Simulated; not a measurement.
# SrCu2As2: which magnetic order is lowest

Wanted: the moments of SrCu2As2 and the energy of each order that was tried.

Main program and level: unnamed code; PBEsol; plane-wave spin-polarised DFT, collinear, default PAW files, self-consistent single point.

### 1. The starting structure

The structure is tetragonal, space group I4/mmm (No. 139). The conventional cell has a = 4.186 Å, b = 4.186 Å, c = 10.822 Å, α = 90.00°, β = 90.00°, γ = 90.00°. Sr has 8 As at 3.28 Å and 8 Cu at 3.42 Å nearest. Cu has 4 As at 2.46 Å and 4 Cu at 2.96 Å and 4 Sr at 3.42 Å nearest. As has 4 Cu at 2.46 Å and 1 As at 2.81 Å and 4 Sr at 3.28 Å nearest. Farther neighbours are not listed.

### 2. Start 1: ferro ++

A self-consistent run from these starting moments shows which magnetic state they lead to.

All moments start parallel, the simplest order.

input.yaml reads:

```yaml
crystal:
  lattice:
    - [-2.0927710512, 2.0927710512, 5.4109301917]
    - [2.0927710512, -2.0927710512, 5.4109301917]
    - [2.0927710512, 2.0927710512, -5.4109301917]
  atoms:
    - { symbol: Sr, position: [0.0, 0.0, 0.0] }
    - { symbol: Cu, position: [0.25, 0.75, 0.5], spin: 0.5 }
    - { symbol: Cu, position: [0.75, 0.25, 0.5], spin: 0.5 }
    - { symbol: As, position: [0.62973143, 0.62973143, 0.0] }
    - { symbol: As, position: [0.37026857, 0.37026857, 0.0] }
magnetization:
  spin_polarized: true
kpoints:
  mp_grid: { grid: [16, 16, 16] }
hamiltonian:
  xc: pbesol
scf:
  occupations: { method: fermi_dirac, width: 0.1 }
  lower_state_search: "off"
checkpoint:
  write: ground.run
  compress: false
  write_wavefunctions: false
  write_every: 100000
```

Launch:

```
$ dft run input.yaml --threads 8 --pin off --max-ram 15360MiB --backend cpu --events-out ev --progress --plain --runs-dir out
```

Numbers of over 12 decimals in the logs are rounded to 6 here.

Output:

```text
basis.fft_grid_basis auto: the FFT boxes are laid along the combinations [[1, 0, 1], [0, 1, 1], [0, 0, 1]] of the cell's own vectors, 4.186, 4.186 and 6.167 Å long. The dense box has 30×30×45 points. Along the cell's own vectors, as sized, it would have 45×45×45, 2.25 times as many. Of the 16 symmetry operations that the crystal satisfies within crystal.symmetry.tolerance (time reversal apart; of a slab, those that k [...]
Engine: dft, x86_64-unknown-linux-gnu
Pseudopotentials: kind: paw
Pseudopotential: Sr, paw, valence charge 10, recommended cutoff 420 eV (normal), Sr.paw
Pseudopotential: Cu, paw, valence charge 19, recommended cutoff 420 eV (normal), Cu.paw
Pseudopotential: As, paw, valence charge 15, recommended cutoff 420 eV (normal), As.paw
Functional definition: PBEsol
  exchange = pbesol_x
  correlation = pbesol_c
Crystal: 5 atoms, lattice volume = 94.793 Å³
Basis set: ecut = 420 eV, 1831 PW (Γ), FFT grids on a1+a3, a2+a3, a3
Bands: 48, of which v1, the nominal top of the filled ones, is band 39 counted from 1 (38 counted from 0)
Symmetry: 16 space group operations
Space group: I4/mmm (ITA 139), of the structure as read, at distance tolerance 4.6e-5 Å
Magnetic group: BNS 139.531 (UNI 1191), of the structure as read, at distance tolerance 4.6e-5 Å
k-points: 349 of 4096
Non-local potential: Sr, projectors of the file, l = 0: 3, l = 1: 2, l = 2: 2
Non-local potential: Cu, projectors of the file, l = 0: 3, l = 1: 2, l = 2: 3, l = 3: 1
Non-local potential: As, projectors of the file, l = 0: 2, l = 1: 2, l = 2: 3, l = 3: 1
PAW form: soft (Blöchl's): semilocal exchange-correlation on the pseudo side does not see the compensation charge
PAW frozen core: Sr, regenerated for the run's functional, and the local potential with it (the file was generated under x = pbe(κ = 0.804, μ = 0.219515), c = pbe(β = 0.066725))
PAW frozen core: Cu, regenerated for the run's functional, and the local potential with it (the file was generated under x = pbe(κ = 0.804, μ = 0.219515), c = pbe(β = 0.066725))
PAW frozen core: As, regenerated for the run's functional, and the local potential with it (the file was generated under x = pbe(κ = 0.804, μ = 0.219515), c = pbe(β = 0.066725))
PAW one-centre angular grid: Sr, 110 points (default); XC on 64 Gauss nodes
PAW one-centre angular grid: Cu, 590 points (default); XC on 64 Gauss nodes
PAW one-centre angular grid: As, 590 points (default); XC on 64 Gauss nodes
Initial density: superposition of atomic densities (chi_scale 0.1, normalization cell, long waves kept (reshape's long-wave potential 0.00 eV rms))
Starting moments: Σ|m| = 1 μB on 2 of 5 sites
Initial wavefunctions: pseudopotential atomic-orbital guess
Functional: x = pbesol(κ = 0.804, μ = 0.123457), c = pbesol(β = 0.046)
SCF iter   1: F=—  HF=-26312.336109 eV  |F-HF|=—  |Δ(HF+E_count)|=         —  Δρ=2.61e-1 (↑2.44e-1 ↓2.61e-1)  dr2=2.21e2  dr2_m=7.46e-2  M=1.047 μB ∫|m|=1.269 μB  β_m=1.00  ethr=3.10e-3  ⟨swp⟩=8.0  Hψ=150770  notcnv=0
preconditioner: auto → Kerker (q_TF=auto, 2.641 Å⁻¹)  [metal: Δε(μ)=0.002 eV  Ē_g=8.682 eV  σ=0.100 eV  W_gap=0.01  n_scr=32 (ndim 8)  ℏωp=24.1 eV  f_vac=0.000  D(μ)=5.64/eV (n_scr^D=60)]
spin=Collinear: Kerker preconditioning applied to the charge; magnetization (m = ρ↑ − ρ↓) channel mixes plain (no charge-response kernel on spin).
SCF iter   2: F=—  HF=-26307.994083 eV  |F-HF|=—  |Δ(HF+E_count)|=    4.34e0  Δρ=1.50e-1 (↑7.22e-2 ↓1.50e-1)  dr2=2.19e1  dr2_m=1.50e0  M=0.027 μB ∫|m|=0.098 μB  β_m=0.30  ethr=3.10e-3  ⟨swp⟩=4.0  Hψ=104794  notcnv=0
SCF iter   3: F=—  HF=-26298.763992 eV  |F-HF|=—  |Δ(HF+E_count)|=    9.23e0  Δρ=4.62e-2 (↑1.74e-2 ↓4.62e-2)  dr2=1.21e0  dr2_m=6.17e-1  M=0.081 μB ∫|m|=0.163 μB  β_m=0.30  ethr=3.10e-3  ⟨swp⟩=3.0  Hψ=84893  notcnv=0  defer=1189
SCF iter   4: F=—  HF=-26298.829014 eV  |F-HF|=—  |Δ(HF+E_count)|=   6.50e-2  Δρ=4.53e-2 (↑4.53e-2 ↓1.10e-2)  dr2=3.04e0  dr2_m=2.88e-1  M=0.098 μB ∫|m|=0.175 μB  β_m=0.30  ethr=1.56e-3  ⟨swp⟩=3.0  Hψ=74178  notcnv=0  defer=1090
SCF iter   5: F=—  HF=-26298.534359 eV  |F-HF|=—  |Δ(HF+E_count)|=   2.95e-1  Δρ=2.92e-2 (↑4.45e-3 ↓2.92e-2)  dr2=4.60e-1  dr2_m=2.11e-1  M=0.039 μB ∫|m|=0.092 μB  β_m=0.30  ethr=1.56e-3  ⟨swp⟩=3.0  Hψ=56343  notcnv=0  defer=1070
SCF iter   6: F=—  HF=-26298.533335 eV  |F-HF|=—  |Δ(HF+E_count)|=   1.02e-3  Δρ=1.98e-2 (↑4.24e-3 ↓1.98e-2)  dr2=1.99e-1  dr2_m=1.14e-1  M=0.030 μB ∫|m|=0.074 μB  β_m=0.30  ethr=5.90e-4  ⟨swp⟩=2.0  Hψ=41889  notcnv=0  defer=1109
Mixer restart at iter 6: flushing history
spin-set hold released at iteration 6 (site moments contracting): the magnetisation degrees of freedom join the quasi-Newton model from the next iteration; the mixer history was flushed
SCF iter   7: F=—  HF=-26298.514729 eV  |F-HF|=—  |Δ(HF+E_count)|=   1.86e-2  Δρ=1.35e-2 (↑4.13e-3 ↓1.35e-2)  dr2=8.35e-2  dr2_m=6.26e-2  M=0.023 μB ∫|m|=0.059 μB  β_m=0.65  ethr=2.55e-4  ⟨swp⟩=1.0  Hψ=32200  notcnv=0  defer=1109
SCF iter   8: F=—  HF=-26298.490782 eV  |F-HF|=—  |Δ(HF+E_count)|=   2.39e-2  Δρ=4.64e-3 (↑2.52e-3 ↓4.64e-3)  dr2=3.32e-2  dr2_m=1.02e-3  M=0.003 μB ∫|m|=0.014 μB  β_m=0.52  ethr=1.07e-4  ⟨swp⟩=2.0  Hψ=54720  notcnv=0  defer=1109
SCF iter   9: F=—  HF=-26298.482069 eV  |F-HF|=—  |Δ(HF+E_count)|=   8.71e-3  Δρ=2.54e-3 (↑2.54e-3 ↓1.38e-3)  dr2=9.53e-3  dr2_m=3.33e-4  M=0.002 μB ∫|m|=0.010 μB  β_m=0.76  ethr=4.26e-5  ⟨swp⟩=2.0  Hψ=61123  notcnv=0  defer=1109
SCF iter  10: F=—  HF=-26298.483817 eV  |F-HF|=—  |Δ(HF+E_count)|=   1.75e-3  Δρ=1.07e-3 (↑1.07e-3 ↓6.78e-4)  dr2=2.65e-3  dr2_m=3.71e-5  M=0.001 μB ∫|m|=0.004 μB  β_m=0.80  ethr=1.22e-5  ⟨swp⟩=2.0  Hψ=42404  notcnv=0  defer=1225
SCF iter  11: F=—  HF=-26298.483398 eV  |F-HF|=—  |Δ(HF+E_count)|=   4.19e-4  Δρ=1.54e-4 (↑1.54e-4 ↓1.30e-4)  dr2=2.15e-4  dr2_m=7.18e-7  M=0.000 μB ∫|m|=0.001 μB  β_m=0.70  ethr=3.40e-6  ⟨swp⟩=2.0  Hψ=53379  notcnv=0  defer=1225
SCF iter  12: F=—  HF=-26298.483321 eV  |F-HF|=—  |Δ(HF+E_count)|=   7.70e-5  Δρ=8.17e-5 (↑8.17e-5 ↓7.94e-5)  dr2=7.90e-5  dr2_m=4.01e-7  M=-0.000 μB ∫|m|=0.000 μB  β_m=0.85  ethr=2.76e-7  ⟨swp⟩=2.0  Hψ=53281  notcnv=0  defer=1225
SCF iter  13: F=—  HF=-26298.483301 eV  |F-HF|=—  |Δ(HF+E_count)|=   1.97e-5  Δρ=4.57e-5 (↑2.16e-5 ↓4.57e-5)  dr2=4.68e-6  dr2_m=1.81e-7  M=-0.000 μB ∫|m|=0.000 μB  β_m=0.92  ethr=1.01e-7  ⟨swp⟩=2.0  Hψ=45579  notcnv=0  defer=1252
iter 14 did not close the SCF: its close was put off for a magnetic moment that had not settled (scf_convergence_deferred on its scf_iter line)
SCF iter  14: F=-26298.483302 eV  HF=-26298.483302 eV  |F-HF|=1.57e-8  |Δ(HF+E_count)|=   7.58e-7  Δρ=6.12e-6 (↑3.31e-6 ↓6.12e-6)  dr2=8.81e-8  dr2_m=6.28e-9  M=-0.000 μB ∫|m|=0.000 μB  β_m=0.96  ethr=1.28e-10  ⟨swp⟩=9.8  Hψ=146964  notcnv=0
SCF iter  15: F=-26298.483302 eV  HF=-26298.483302 eV  |F-HF|=2.58e-10  |Δ(HF+E_count)|=   1.13e-8  Δρ=1.22e-6 (↑1.21e-6 ↓1.22e-6)  dr2=9.50e-9  dr2_m=1.95e-11  M=-0.000 μB ∫|m|=0.000 μB  ethr=1.13e-10  ⟨swp⟩=1.0  Hψ=76658  notcnv=0
WARN: the starting moments were not kept: the SCF closed with an absolute magnetisation of 7.4e-6 μB, where they sum to 1 μB in size (2 sites). That is at most 0.1 of that sum. Measured as dr2_m measures the in/out step, that magnetisation stands 3.0e-12 eV from none, at or under the dr2_threshold of 1.0e-7 eV: it is no larger than a step whose dr2_m would equal this threshold. The system may hold no moment; this SCF [...]
SCF 1 converged in 15 iterations: F = -26298.483302 eV  dr2 = 9.50e-9
  greatest PAW one-centre occupation: 1.000 electrons in one spin orbital (limit 2), on the Cu atom at site 2 (counted from 0), in its partial waves of l = 0
SCF converged after 15 iterations
Magnetization: -0.0000 μB (39.0000 up, 39.0000 down)
Absolute magnetization: 0.0000 μB (∫|ρ↑−ρ↓|, with the PAW one-centre terms)
Spin contamination: 0.0000 ħ² per cell (⟨S²⟩ above its minimum at these occupations)
Per-site moments (μB) at R_I (Å): [(2.0169258744502694e-7, 1.351239), (-1.70885672164936e-8, 1.016599), (-1.7088567151297253e-8, 1.016599), (-1.3006733058470701e-6, 1.016599), (-1.3006733053273775e-6, 1.016599)]
Free energy (F): -26298.483302 eV
Harris-Foulkes:  -26298.483302 eV  (|F-HF|=2.58e-10)
Internal energy: -26298.421008 eV  (E = F + TS)
E sigma→0 (E₀):  -26298.452155 eV
Entropy (-TS):   -0.062294 eV (-12.459 meV/atom)
Fermi energy:    12.191942 eV
--- Per-component energies (eV) ---
  E_band       = -1370.481671
  E_kinetic    = 1053.363413
  E_local      = -15117.598526  (includes V_loc(G=0)·N_el)
  E_nonlocal   = -343.131303
  E_hartree    = 7039.314586
  E_xc         = -507.592501
  E_vxc        = -551.559553  (∫ρ·V_xc dr)
  E_paw        = -9489.636841  (= ΣΔE_a)
  E_vpaw       = -490.189599  (= ΣTr[D̂ρ^β])
  E_aug_tail   = 0.000519  (compensation charges beyond the density's cutoff)
  E_ewald      = -8935.619963
  E_core_change = 2.479609  (= ΣΔE_core)
  E_smearing   = -0.062294  (= −TS)
  E_closure    = 0.000000  (closes the sum)
  Σ components = -26298.483302   (vs F -26298.483302, Δ=0.00e0)
```

Wall time 59 s (8 threads of Intel Xeon at 2.70GHz, shared host); peak memory 2.1 GiB; 6.9 min of CPU time.

In the SCF lines HF is the Harris–Foulkes energy and dr2 the Hartree energy of the density residual, in eV; the loop may stop once dr2 is under the threshold and the program's other checks hold. Hψ counts applications of the Hamiltonian.

The site moment vanishes on all atoms.

The run ends non-magnetic by the rule used here (no moment over 0.15 μB; the largest is 0.000).

### 3. Order 2, typed as antiferro q=(1/2,1/2,1/2) +−+−

Wavevectors q are in fractions of the reciprocal vectors of the first cell as typed.

Opposed moments come next; the k mesh has the same density, so that energies compare.

This order needs a doubled cell of 10 atoms.

input.yaml, the sections that differ from step 2:

```yaml
crystal:
  lattice:
    - [-4.1855421024, 4.1855421024, 10.8218603834]
    - [0.0, 0.0, 10.8218603834]
    - [0.0, 4.1855421024, 0.0]
  atoms:
    - { symbol: Sr, position: [0.0, 0.0, 0.0] }
    - { symbol: Sr, position: [0.5, 0.0, 0.0] }
    - { symbol: Cu, position: [0.5, 0.75, 0.5], spin: 0.5 }
    - { symbol: Cu, position: [0.0, 0.75, 0.5], spin: -0.5 }
    - { symbol: Cu, position: [0.0, 0.25, 0.5], spin: 0.5 }
    - { symbol: Cu, position: [0.5, 0.25, 0.5], spin: -0.5 }
    - { symbol: As, position: [0.0, 0.62973143, 0.0] }
    - { symbol: As, position: [0.5, 0.62973143, 0.0] }
    - { symbol: As, position: [0.0, 0.37026857, 0.0] }
    - { symbol: As, position: [0.5, 0.37026857, 0.0] }
kpoints:
  mp_grid: { grid: [8, 16, 16] }
# magnetization, hamiltonian, scf, checkpoint: as in step 2
```

Output:

```text
[...]
Crystal: 10 atoms, lattice volume = 189.586 Å³
Basis set: ecut = 420 eV, 3653 PW (Γ)
Bands: 95, of which v1, the nominal top of the filled ones, is band 78 counted from 1 (77 counted from 0)
Symmetry: 16 space group operations
[...]
k-points: 205 of 2048
[...]
Starting moments: Σ|m| = 2 μB on 4 of 10 sites
Starting magnetic order: antiferromagnet; a translation exchanges its spin sublattices: spin-degenerate at every k-point
[...]
SCF iter   1: F=—  HF=-52624.689292 eV  |F-HF|=—  |Δ(HF+E_count)|=         —  Δρ=2.53e-1 (↑2.53e-1 ↓2.53e-1)  dr2=4.43e2  dr2_m=2.33e-1  M=0.000 μB ∫|m|=2.669 μB  β_m=1.00  ethr=3.10e-3  ⟨swp⟩=7.7  Hψ=87113  notcnv=0
[...]
SCF iter  15: F=-52596.966604 eV  HF=-52596.966604 eV  |F-HF|=2.84e-10  |Δ(HF+E_count)|=   3.45e-8  Δρ=1.17e-6 (↑1.17e-6 ↓1.17e-6)  dr2=1.60e-8  dr2_m=9.19e-11  M=0.000 μB ∫|m|=0.000 μB  ethr=6.41e-11  ⟨swp⟩=10.6  Hψ=70772  notcnv=0
[...]
SCF 1 converged in 15 iterations: F = -52596.966604 eV  dr2 = 1.60e-8
[...]
SCF converged after 15 iterations
Magnetization: 0.0000 μB (78.0000 up, 78.0000 down)
Absolute magnetization: 0.0000 μB (∫|ρ↑−ρ↓|, with the PAW one-centre terms)
[...]
Per-site moments (μB) at R_I (Å): [(1.3206460184832196e-16, 1.351239), (-1.3206459020174403e-16, 1.351239), (1.3705066274505856e-7, 1.016599), (-1.370506627450585e-7, 1.016599), (1.3705066343554844e-7, 1.016599), (-1.370506634355485e-7, 1.016599), (1.7427952876721456e-6, 1.016599), (-1.7427952876721448e-6, 1.016599), (-1.7427952872372658e-6, 1.016599), (1.7427952872372647e-6, 1.016599)]
Free energy (F): -52596.966604 eV
[...]
Internal energy: -52596.842015 eV  (E = F + TS)
E sigma→0 (E₀):  -52596.904309 eV
Entropy (-TS):   -0.124589 eV (-12.459 meV/atom)
Fermi energy:    12.191939 eV
[...]
```

Run time: 85 s. Hardware: 8 threads; peak memory 4 GiB.

The site moment vanishes on all atoms.

The run ends non-magnetic by the rule used here (no moment over 0.15 μB; the largest is 0.000).

### 4. Outcome

* lowest state found: non-magnetic
* starts that kept a moment: 0 of 2

**Reading.** None of the 2 starts keeps a moment, so these runs find no magnetism at this level; orders in larger cells may still exist. The runs' energies spread over under 0.001 meV an atom.

**Limits.** Only free energies at a smearing of 0.1 eV are compared; with states at the Fermi level the differences shift at zero width. Only 1 distinct end states were reached, which is no proof of the ground state: further patterns and wavevectors are not in the ranking. The cell is a computed entry of a database, at its computed volume; whether it is the phase that this substance takes at low temperature was not checked, so the results belong to this structure alone. The program's own search for lower states was off in the run that this rests on.

[Logs and program files are shortened in this print: banners, set-up blocks, solver, clock and traceback lines can be left out without a mark of their own.]

[Logs are printed without paths, hosts, clocks, repeated set-up lines and the standing remarks that a program may print on its own settings, such as how far it seeks lower states.]

[Hosts, paths, dates, database ids (printed as entryN), source tags and the programs' standing remarks are cut or masked in the printed files.]

[Where a cell is said to come from a database of computed structures, the database is the Materials Project.]
